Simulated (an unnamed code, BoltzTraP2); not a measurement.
# CuI: deformation potentials from strained cells

Aim: how do the band edges of CuI move and split under small strains? The cell was relaxed beforehand at this level; its volume lies 11.6 % under that of the starting entry.

Method: DFT LDA, scalar-relativistic, plane waves, PAW, in the unnamed code.

## (1) Starting point

Symmetry: P-3m1, No. 164, trigonal system. Conventional cell: a = 4.007 Å, b = 4.007 Å, c = 7.017 Å, α = 90.00°, β = 90.00°, γ = 120.00°. Cu has 4 I at 2.54 to 2.61 Å and 3 Cu at 2.66 Å nearest. I has 4 Cu at 2.54 to 2.61 Å nearest. Farther neighbours and most contacts between anions are not listed.

Coordinates:

```cif
data_structure
_symmetry_space_group_name_H-M 'P-3m1'
_symmetry_Int_Tables_number 164
_cell_length_a 4.0073
_cell_length_b 4.0073
_cell_length_c 7.0170
_cell_angle_alpha 90.000
_cell_angle_beta 90.000
_cell_angle_gamma 120.000
_cell_volume 97.59
loop_
_atom_site_label
_atom_site_type_symbol
_atom_site_symmetry_multiplicity
_atom_site_Wyckoff_symbol
_atom_site_fract_x
_atom_site_fract_y
_atom_site_fract_z
_atom_site_occupancy
Cu1 Cu 2 d 0.66667 0.33333 0.59416 1
I1 I 2 d 0.33333 0.66667 0.76734 1
```

## (2) Tighter thresholds

The runs that follow take small differences, which need a base closer to rest than an ordinary relaxation gives.

Input file input.yaml:

```yaml
crystal:
  lattice:
    - [4.0073328313, 0.0, 0.0]
    - [-2.0036664156, 3.4704520333, 0.0]
    - [0.0, 0.0, 7.0170498059]
  atoms:
    - { symbol: Cu, position: [0.6666666667, 0.3333333333, 0.5941580608] }
    - { symbol: Cu, position: [0.3333333333, 0.6666666667, 0.4058419392] }
    - { symbol: I, position: [0.3333333333, 0.6666666667, 0.767339827] }
    - { symbol: I, position: [0.6666666667, 0.3333333333, 0.232660173] }
kpoints:
  mp_grid: { grid: [9, 9, 4] }
hamiltonian:
  xc: lda
scf:
  occupations: { method: fixed }
output:
  forces: true
  stress: true
  eigenvalues: true
  write_density: true
  write_potential: true
  elf: true
  volumetric_format: npy
relax:
  adjacent_minimum: "off"
  f_tol: 0.001
  max_steps: 60
  cell: { stress_tol: 0.01 }
```

Launch:

```console
$ dft run input.yaml --threads 2 --pin off --max-ram 5120MiB --backend cpu --events-out ev --progress --plain --runs-dir out
```

Numbers of over 12 decimals in the logs are rounded to 6 here.

Log:

```text
Engine: dft, x86_64-unknown-linux-gnu
Pseudopotentials: kind: paw
Pseudopotential: Cu, paw, valence charge 19, recommended cutoff 420 eV (normal), Cu.paw
Pseudopotential: I, paw, valence charge 17, recommended cutoff 420 eV (normal), I.paw
Functional definition: SPW92
  exchange = slater_x
  correlation = pw_c
Crystal: 4 atoms, lattice volume = 97.588 Å³
Basis set: ecut = 420 eV, 1943 PW (Γ)
[...]
cell:  # Å, volume = 97.5462 Å³
    - [4.007140, -2.8866022258298185e-11, 0]
    - [-2.003570, 3.470285, 0]
    - [0, 0, 7.014726]
  atoms:
    - { symbol: Cu, position: [0.666667, 0.333333, 0.594185] }
    - { symbol: Cu, position: [0.333333, 0.666667, 0.405815] }
    - { symbol: I, position: [0.333333, 0.666667, 0.767441] }
    - { symbol: I, position: [0.666667, 0.333333, 0.232559] }
[key lines of the parts left out:]
SCF converged after 6 iterations
Free energy (F): -27823.621756 eV
Fermi energy:    9.473596 eV
P = ⅓ Tr σ = -0.0006 GPa (-0.006 kbar)
```

Wall time 10 s (2 threads of Intel Xeon Platinum 8488C (Sapphire Rapids), shared host); peak memory 0.54 GiB; 20 s of CPU time.

Little changed from the start: no atom moved by 0.005 Å and no cell edge by 0.1 %.

Numbers from this step:

| Property | Result |
| --- | --- |
| free energy | -27823.6218 eV |
| pressure | -5.75e-4 GPa |
| energy per atom | -6955.9054 eV |
| volume per atom | 24.39 Å³ |
| VBM k | 0, 0, 0 |
| CBM k | 0, 0, 0 |
| gap on the ground-state mesh | 1.563 eV |
| direct gap on the ground-state mesh | 1.563 eV |

## (3) Effective masses

The curvature is taken from levels at small steps around each extremum, in 13 directions and at two step lengths.

Input file input.yaml:

```yaml
crystal:
  lattice:
    - [4.0071397345, 0.0, 0.0]
    - [-2.0035698672, 3.4702848066, 0.0]
    - [0.0, 0.0, 7.0147263177]
  atoms:
    - { symbol: Cu, position: [0.6666666667, 0.3333333333, 0.594184771] }
    - { symbol: Cu, position: [0.3333333333, 0.6666666667, 0.405815229] }
    - { symbol: I, position: [0.3333333333, 0.6666666667, 0.7674405086] }
    - { symbol: I, position: [0.6666666667, 0.3333333333, 0.2325594914] }
kpoints:
  mp_grid: { grid: [9, 9, 4] }
hamiltonian:
  xc: lda
scf:
  occupations: { method: gaussian, width: 0.01 }
  n_extra_bands: 10
output:
  eigenvalues: true
  eigenstates:
    kpoints:
      - [0.0, 0.0, 0.0]
      - [0.005102049, -0.002551024, 0.0]
      - [0.0, 0.004418504, 0.0]
      - [0.0, 0.0, 0.008931427]
      - [0.003607693, 0.001320507, 0.0]
      - [0.003607693, -0.004928201, 0.0]
      - [0.003607693, -0.001803847, 0.006315473]
      - [0.003607693, -0.001803847, -0.006315473]
      [... 204 more points cut here ...]
checkpoint:
  read: start.run
  write: ck
  compress: false
  write_wavefunctions: false
  write_every: 100000
```

Log:

```text
[...]
Crystal: 4 atoms, lattice volume = 97.546 Å³
Basis set: ecut = 420 eV, 1943 PW (Γ)
Bands: 46, of which v1, the nominal top of the filled ones, is band 36 counted from 1 (35 counted from 0)
Symmetry: 12 space group operations
[...]
k-points: 43 of 324
[...]
--- Band table (eV; the first three rows and the last of 43) ---
  k-point 0: bands = [... 32 lower, 8.9781, 8.9955, 9.4736, 9.4736, 11.0365, 12.5094, 14.1893, 15.2127, ... 6 higher]
  k-point 1: bands = [... 32 lower, 9.0267, 9.0267, 9.4030, 9.4030, 11.8686, 12.5474, 13.9909, 15.0217, ... 6 higher]
  k-point 2: bands = [... 32 lower, 9.1069, 9.1069, 9.3007, 9.3007, 12.5201, 12.5981, 13.9844, 14.9023, ... 6 higher]
  k-point 42: bands = [... 32 lower, 7.6404, 8.2025, 8.2025, 8.4886, 12.5418, 12.5418, 13.4353, 15.0984, ... 6 higher]
[key lines of the parts left out:]
SCF converged after 3 iterations
Free energy (F): -27823.621756 eV
Fermi energy:    10.255082 eV
```

Run time: 13 s. Hardware: 2 threads; peak memory 0.72 GiB.

This step gave:

```yaml
gap: 1.563 eV
least_direct_gap_at_the_extrema: 1.563 eV
```

Principal masses from central differences at 0.008 and 0.03 1/Å; none where several bands meet, where no mass tensor could be fitted or where the gap at the point is too small for a parabola. Band extrema:

```
      band           point      k1      k2       k3  valleys in the zone  degeneracy  E - E_VBM (eV)  direct gap there (eV)  m1 (m_e)  m2 (m_e)  m3 (m_e)  DOS mass of one valley (m_e)  conductivity mass (m_e)  non-parabolicity (1/eV)
conduction               Γ       0       0        0                    1           1           1.563                  1.563     0.154      0.22      0.22                         0.195                    0.193                        -
conduction  (0,0.43,-0.34)       0  0.4271  -0.3371                    6           1           2.097                  2.542     0.269     0.295     0.588                          0.36                     0.34                        -
conduction               K  0.3333  0.3333        0                    2           1           2.544                  3.229     0.302     0.473     0.473                         0.408                    0.398                        -
   valence               Γ       0       0        0                    1           2               0                  1.563         -         -         -                             -                        -                        -
```

The refined gap is 1.563 eV, within a few meV of the value on the ground-state mesh. Spin–orbit coupling is left out, and with these heavy atoms it can move the edges and change the masses.

## (4) Strained cell: uniform, +0.5 %

Uniform scaling of the cell gives the volume potentials and the stiffness against it.

The cell differs from the one that the last finished run ended in (a 4.007 → 4.027 Å, b 4.007 → 4.027 Å, c 7.015 → 7.050 Å).

Input file input.yaml:

```yaml
crystal:
  lattice:
    - [4.0271754332, 0.0, 0.0]
    - [-2.0135877166, 3.4876362307, 0.0]
    - [0.0, 0.0, 7.0497999493]
  atoms:
    - { symbol: Cu, position: [0.6666666667, 0.3333333333, 0.594184771] }
    - { symbol: Cu, position: [0.3333333333, 0.6666666667, 0.405815229] }
    - { symbol: I, position: [0.3333333333, 0.6666666667, 0.7674405086] }
    - { symbol: I, position: [0.6666666667, 0.3333333333, 0.2325594914] }
kpoints:
  mp_grid: { grid: [6, 6, 4] }
hamiltonian:
  xc: lda
scf:
  occupations: { method: gaussian, width: 0.01 }
  n_extra_bands: 8
output:
  forces: true
  stress: true
  eigenvalues: true
  eigenstates:
    kpoints:
      - [0.0, 0.0, 0.0]
      - [-0.427111978, 0.427111978, 0.337122837]
      - [0.0, -0.427111978, 0.337122837]
      - [-0.427111978, 0.0, -0.337122837]
      - [0.0, 0.0, 0.0]
  write_potential: true
  volumetric_format: npy
relax:
  adjacent_minimum: "off"
  f_tol: 0.002
  max_steps: 30
```

Log:

```text
[...]
--- Relaxed structure (5 steps of the walk, 5 accepted, 0 SCFs on fresh bases) ---
  F+E_penalty+E_count = -27823.61612280 eV   max|allowed force component| = 4.568e-5 eV/Å
  atoms:
    - { symbol: Cu, position: [0.666667, 0.333333, 0.594512] }
    - { symbol: Cu, position: [0.333333, 0.666667, 0.405488] }
    - { symbol: I, position: [0.333333, 0.666667, 0.765313] }
    - { symbol: I, position: [0.666667, 0.333333, 0.234687] }
[key lines of the parts left out:]
SCF converged after 5 iterations
Free energy (F): -27823.616123 eV
Fermi energy:    10.023025 eV
P = ⅓ Tr σ = -0.4156 GPa (-4.156 kbar)
```

It took 9.2 s on 2 threads; peak memory 0.48 GiB.

Relaxation path:

```
step  energy less that of the first step (eV)  largest force component (eV/Å)
   1                                   0.0000                          0.1345
   2                                  -0.0019                          0.0313
   3                                  -0.0020                          0.0050
   4                                  -0.0020                          0.0026
   5                                  -0.0020                          0.0000
```

Forces are held to the 12 operations that the run works with; a distortion that breaks them can't arise in this run.

The atoms that moved most (Å):

```
atom     dx     dy      dz  length
  I4  0.000  0.000   0.015   0.015
  I3  0.000  0.000  -0.015   0.015
```

The relaxed structure:

```xyz
4
Lattice="4.0272 0.0000 0.0000 -2.0136 3.4876 0.0000 0.0000 0.0000 7.0498" Properties=species:S:1:pos:R:3 pbc="T T T"
Cu    2.0136    1.1625    4.1912
Cu    0.0000    2.3251    2.8586
I     0.0000    2.3251    5.3953
I     2.0136    1.1625    1.6545
```

From the run's Fermi level; bands 1 to 36 are filled. Levels at the listed points:

```
     k1       k2       k3  band 34 (eV)  band 35 (eV)  band 36 (eV)  band 37 (eV)  band 38 (eV)  band 39 (eV)
      0        0        0        -1.228       -0.7836       -0.7836        0.7836         2.183         3.941
-0.4271   0.4271   0.3371        -2.304        -1.952         -1.21         1.355         2.643         2.869
      0  -0.4271   0.3371        -2.304        -1.952         -1.21         1.355         2.643         2.869
-0.4271        0  -0.3371        -2.304        -1.952         -1.21         1.355         2.643         2.869
      0        0        0        -1.228       -0.7836       -0.7836        0.7836         2.183         3.941
```

The pressure is -0.42 GPa.

## (5) Strained cell: uniform, -0.5 %

The same strain reversed: the difference of the two runs gives the linear term.

The cell differs from the one that the last finished run ended in (a 4.027 → 3.987 Å, b 4.027 → 3.987 Å, c 7.050 → 6.980 Å).

Changes to input.yaml since step 4:

```diff
@@ -2,5 +2,5 @@
   lattice:
-    - [4.0271754332, 0.0, 0.0]
-    - [-2.0135877166, 3.4876362307, 0.0]
-    - [0.0, 0.0, 7.0497999493]
+    - [3.9871040359, 0.0, 0.0]
+    - [-1.9935520179, 3.4529333826, 0.0]
+    - [0.0, 0.0, 6.9796526861]
   atoms:
```

Log:

```text
[...]
Crystal: 4 atoms, lattice volume = 96.090 Å³
Basis set: ecut = 420 eV, 1919 PW (Γ)
Bands: 44, of which v1, the nominal top of the filled ones, is band 36 counted from 1 (35 counted from 0)
Symmetry: 12 space group operations
[...]
k-points: 24 of 144
[...]
--- Relaxed structure (5 steps of the walk, 5 accepted, 0 SCFs on fresh bases) ---
  F+E_penalty+E_count = -27823.61564790 eV   max|allowed force component| = 6.970e-5 eV/Å
  atoms:
    - { symbol: Cu, position: [0.666667, 0.333333, 0.593740] }
    - { symbol: Cu, position: [0.333333, 0.666667, 0.406260] }
    - { symbol: I, position: [0.333333, 0.666667, 0.769599] }
    - { symbol: I, position: [0.666667, 0.333333, 0.230401] }
[key lines of the parts left out:]
SCF converged after 5 iterations
Free energy (F): -27823.615648 eV
Fermi energy:    10.493141 eV
P = ⅓ Tr σ = 0.5050 GPa (5.050 kbar)
```

It took 9.1 s on 2 threads; peak memory 0.49 GiB; 17 s of CPU time.

The steps of the relaxation:

```
step  energy less that of the first step (eV)  largest force component (eV/Å)
   1                                   0.0000                          0.1436
   2                                  -0.0020                          0.0232
   3                                  -0.0021                          0.0070
   4                                  -0.0021                          0.0038
   5                                  -0.0021                          0.0001
```

Forces are held to the 12 operations that the run works with; a distortion that breaks them can't arise in this run.

The atoms that moved most (Å):

```
atom     dx     dy      dz  length
  I3  0.000  0.000   0.015   0.015
  I4  0.000  0.000  -0.015   0.015
```

The relaxed structure:

```xyz
4
Lattice="3.9871 0.0000 0.0000 -1.9936 3.4529 0.0000 0.0000 0.0000 6.9797" Properties=species:S:1:pos:R:3 pbc="T T T"
Cu    1.9936    1.1510    4.1441
Cu    0.0000    2.3020    2.8356
I     0.0000    2.3020    5.3715
I     1.9936    1.1510    1.6081
```

From the run's Fermi level; bands 1 to 36 are filled. Levels at the listed points:

```
     k1       k2       k3  band 34 (eV)  band 35 (eV)  band 36 (eV)  band 37 (eV)  band 38 (eV)  band 39 (eV)
      0        0        0        -1.286       -0.7786       -0.7786        0.7786         2.326          3.93
-0.4271   0.4271   0.3371        -2.347        -2.025        -1.243         1.275         2.652         2.863
      0  -0.4271   0.3371        -2.347        -2.025        -1.243         1.275         2.652         2.863
-0.4271        0  -0.3371        -2.347        -2.025        -1.243         1.275         2.652         2.863
      0        0        0        -1.286       -0.7786       -0.7786        0.7786         2.326          3.93
```

The pressure is 0.50 GPa.

## (6) Strained cell: along x, +0.5 %

A stretch along x gives the potentials and stresses for that axis.

The cell differs from the one that the last finished run ended in (a 3.987 → 4.027 Å, b 3.987 → 4.012 Å, c 6.980 → 7.015 Å).

Changes to input.yaml since step 5:

```diff
@@ -2,5 +2,5 @@
   lattice:
-    - [3.9871040359, 0.0, 0.0]
-    - [-1.9935520179, 3.4529333826, 0.0]
-    - [0.0, 0.0, 6.9796526861]
+    - [4.0271754332, 0.0, 0.0]
+    - [-2.0135877166, 3.4702848066, 0.0]
+    - [0.0, 0.0, 7.0147263177]
   atoms:
```

Log:

```text
[...]
Crystal: 4 atoms, lattice volume = 98.034 Å³
Basis set: ecut = 420 eV, 1951 PW (Γ)
Bands: 44, of which v1, the nominal top of the filled ones, is band 36 counted from 1 (35 counted from 0)
Symmetry: 4 space group operations
[...]
k-points: 47 of 144
[...]
--- Relaxed structure (4 steps of the walk, 4 accepted, 0 SCFs on fresh bases) ---
  F+E_penalty+E_count = -27823.61754255 eV   max|allowed force component| = 2.194e-4 eV/Å
  atoms:
    - { symbol: Cu, position: [0.666798, 0.333597, 0.594565] }
    - { symbol: Cu, position: [0.333202, 0.666403, 0.405435] }
    - { symbol: I, position: [0.332618, 0.665236, 0.766960] }
    - { symbol: I, position: [0.667382, 0.334764, 0.233040] }
[key lines of the parts left out:]
SCF converged after 5 iterations
Free energy (F): -27823.617543 eV
Fermi energy:    10.180716 eV
P = ⅓ Tr σ = -0.1607 GPa (-1.607 kbar)
```

Wall time 14 s (2 threads); peak memory 0.54 GiB.

Relaxation path:

```
step  energy less that of the first step (eV)  largest force component (eV/Å)
   1                                   0.0000                          0.0258
   2                                  -0.0002                          0.0086
   3                                  -0.0002                          0.0051
   4                                  -0.0002                          0.0002
```

The run keeps the 4 symmetry operations that it works with, so distortions that break them were not tested.

The relaxed structure:

```cif
data_structure
_symmetry_space_group_name_H-M 'P 1'
_symmetry_Int_Tables_number 1
_cell_length_a 4.0272
_cell_length_b 4.0122
_cell_length_c 7.0147
_cell_angle_alpha 90.000
_cell_angle_beta 90.000
_cell_angle_gamma 120.124
_cell_volume 98.03
loop_
_atom_site_label
_atom_site_type_symbol
_atom_site_fract_x
_atom_site_fract_y
_atom_site_fract_z
_atom_site_occupancy
Cu1 Cu 0.66680 0.33360 0.59457 1
Cu2 Cu 0.33320 0.66640 0.40543 1
I3 I 0.33262 0.66524 0.76696 1
I4 I 0.66738 0.33476 0.23304 1
```

From the run's Fermi level; bands 1 to 36 are filled. Levels at the listed points:

```
     k1       k2       k3  band 34 (eV)  band 35 (eV)  band 36 (eV)  band 37 (eV)  band 38 (eV)  band 39 (eV)
      0        0        0        -1.245       -0.7915       -0.7817        0.7817         2.211         3.943
-0.4271   0.4271   0.3371        -2.319        -1.976        -1.223         1.331         2.654         2.871
      0  -0.4271   0.3371        -2.318        -1.963        -1.233          1.32         2.617         2.862
-0.4271        0  -0.3371        -2.319        -1.976        -1.223         1.331         2.654         2.871
      0        0        0        -1.245       -0.7915       -0.7817        0.7817         2.211         3.943
```

First to last step the energy falls by 0.000 eV; the largest move, 0.006 Å, is that of I4 and 1 other atom alike.

## (7) Strained cell: along x, -0.5 %

The opposite sign, so that central differences cancel the even orders.

The cell differs from the one that the last finished run ended in (a 4.027 → 3.987 Å, b 4.012 → 4.002 Å, γ 120.1 → 119.9°).

Changes to input.yaml since step 6:

```diff
@@ -2,4 +2,4 @@
   lattice:
-    - [4.0271754332, 0.0, 0.0]
-    - [-2.0135877166, 3.4702848066, 0.0]
+    - [3.9871040359, 0.0, 0.0]
+    - [-1.9935520179, 3.4702848066, 0.0]
     - [0.0, 0.0, 7.0147263177]
```

Log:

```text
[...]
Crystal: 4 atoms, lattice volume = 97.058 Å³
Basis set: ecut = 420 eV, 1935 PW (Γ)
Bands: 44, of which v1, the nominal top of the filled ones, is band 36 counted from 1 (35 counted from 0)
Symmetry: 4 space group operations
[...]
k-points: 47 of 144
[...]
--- Relaxed structure (3 steps of the walk, 3 accepted, 0 SCFs on fresh bases) ---
  F+E_penalty+E_count = -27823.61732887 eV   max|allowed force component| = 1.329e-3 eV/Å
  atoms:
    - { symbol: Cu, position: [0.666214, 0.332429, 0.593633] }
    - { symbol: Cu, position: [0.333786, 0.667571, 0.406367] }
    - { symbol: I, position: [0.333760, 0.667520, 0.767979] }
    - { symbol: I, position: [0.666240, 0.332480, 0.232021] }
[key lines of the parts left out:]
SCF converged after 6 iterations
Free energy (F): -27823.617329 eV
Fermi energy:    10.335179 eV
P = ⅓ Tr σ = 0.2093 GPa (2.093 kbar)
```

Run time: 12 s. Hardware: 2 threads; peak memory 0.53 GiB.

No atom moved by 0.005 Å in the relaxation.

From the run's Fermi level; bands 1 to 36 are filled. Levels at the listed points:

```
     k1       k2       k3  band 34 (eV)  band 35 (eV)  band 36 (eV)  band 37 (eV)  band 38 (eV)  band 39 (eV)
      0        0        0         -1.27       -0.7851       -0.7758        0.7758         2.295         3.923
-0.4271   0.4271   0.3371        -2.328        -2.005        -1.234         1.294         2.641         2.853
      0  -0.4271   0.3371        -2.337        -2.018        -1.224         1.306         2.668         2.873
-0.4271        0  -0.3371        -2.328        -2.005        -1.234         1.294         2.641         2.853
      0        0        0         -1.27       -0.7851       -0.7758        0.7758         2.295         3.923
```

[end of part 1 of 2]

[Launcher and loader lines and one remark on files are left out of these logs.]

[Logs are printed without paths, hosts, clocks, repeated set-up lines and the standing remarks that a program may print on its own settings, such as how far it seeks lower states.]

[Hosts, paths, dates, database ids (printed as entryN), source tags and the programs' standing remarks are cut or masked in the printed files.]
